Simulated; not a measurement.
## Be (P6_3/mmc, 2 atoms in the cell): optical mode 2 B1g against strain, fitted and tested on a withheld row

System: Be (P6_3/mmc, 2 atoms in the cell), 2 Be in the cell. From the study “Be (P6_3/mmc, 2 atoms in the cell) under biaxial strain in the (0001) plane, that of a and b”.

Method: DFT LDA, scalar-relativistic, plane waves, PAW; PAW set soft_1. Settings shared by all rows: cutoff 420 eV. These are harmonic frequencies at zero temperature: anharmonic shifts, linewidths and thermal expansion are left out. The PAW files were made for PBE; the program adapts parts of them to the functional of the run, but their partial waves stay those of PBE, an approximation that was not tested in this session. Only the zone centre was solved, so an instability at another wavevector cannot show here.

Optical modes are counted from below at rest and tracked from member to member by their patterns, and modes that stay within 0.3 cm⁻¹ of each other stand once; labels, where given, are those at rest; the edges not held and the atoms are relaxed in each cell; all runs use 24×24×12 k points and Methfessel-Paxton smearing of 0.2 eV.

The table, with one value held back:

```
strain (%)  optical mode 2 B1g (cm⁻¹)
        -4                     741.72
        -3                     734.62
        -2                     727.84
        -1                     721.36
         0                     715.09
         1                     708.86
         2                          ?
         3                     696.80
         4                     691.10
```

Choose a law, fit it, and give the withheld optical mode 2 B1g (strain = 2 %).

**Law.** A mode that keeps its pattern shifts smoothly with strain, linearly at first; a cubic holds the slope and its change. In symbols, ω = c0 + c1 x + c2 x² + c3 x³, x in %, with optical mode 2 B1g in cm⁻¹.

**Fit.** Least squares on 8 rows gives c0 = 715.015, c1 = -6.247, c2 = 0.08452 and c3 = -0.0051794.

```csv
strain (%),computed,fit,computed − fit
-4,741.72,741.687,0.033
-3,734.62,734.657,-0.037
-2,727.84,727.889,-0.049
-1,721.36,721.352,0.008
0,715.09,715.015,0.075
1,708.86,708.847,0.013
3,696.80,696.895,-0.095
4,691.10,691.048,0.052
```

At zero strain the mode shifts by -6.25 cm⁻¹, or -0.874 %, for each percent of strain.

**Prediction.** At strain = 2 % the law predicts 702.818 cm⁻¹. The computed value is 702.76 cm⁻¹, 0.058 below the prediction (under 0.1 % of it). The row lies between fitted rows, so this is an interpolation. The miss is about equal to the rms residual of the fit, 0.053.

Measured cost of this study's runs, whether or not they are used above (LDA, Be, 2 atoms, cutoff 420 eV), all on 4 threads of Arm Neoverse V2, shared host:

| run | k-mesh | runs | wall time |
| --- | --- | --- | --- |
| cell relaxation | 9×9×6 | 1 | 0.68 s |
| cell relaxation | 21×21×12 | 1 | 2.2 s |
| cell relaxation | 24×24×12 | 9 | 2.6 to 2.9 s each |
| DFPT phonons | 24×24×12 | 9 | 4.7 to 5.1 s each |

[Logs are printed without paths, hosts, clocks, repeated set-up lines and the standing remarks that a program may print on its own settings, such as how far it seeks lower states.]

[Hosts, paths, dates, database ids (printed as entryN), source tags and the programs' standing remarks are cut or masked in the printed files.]
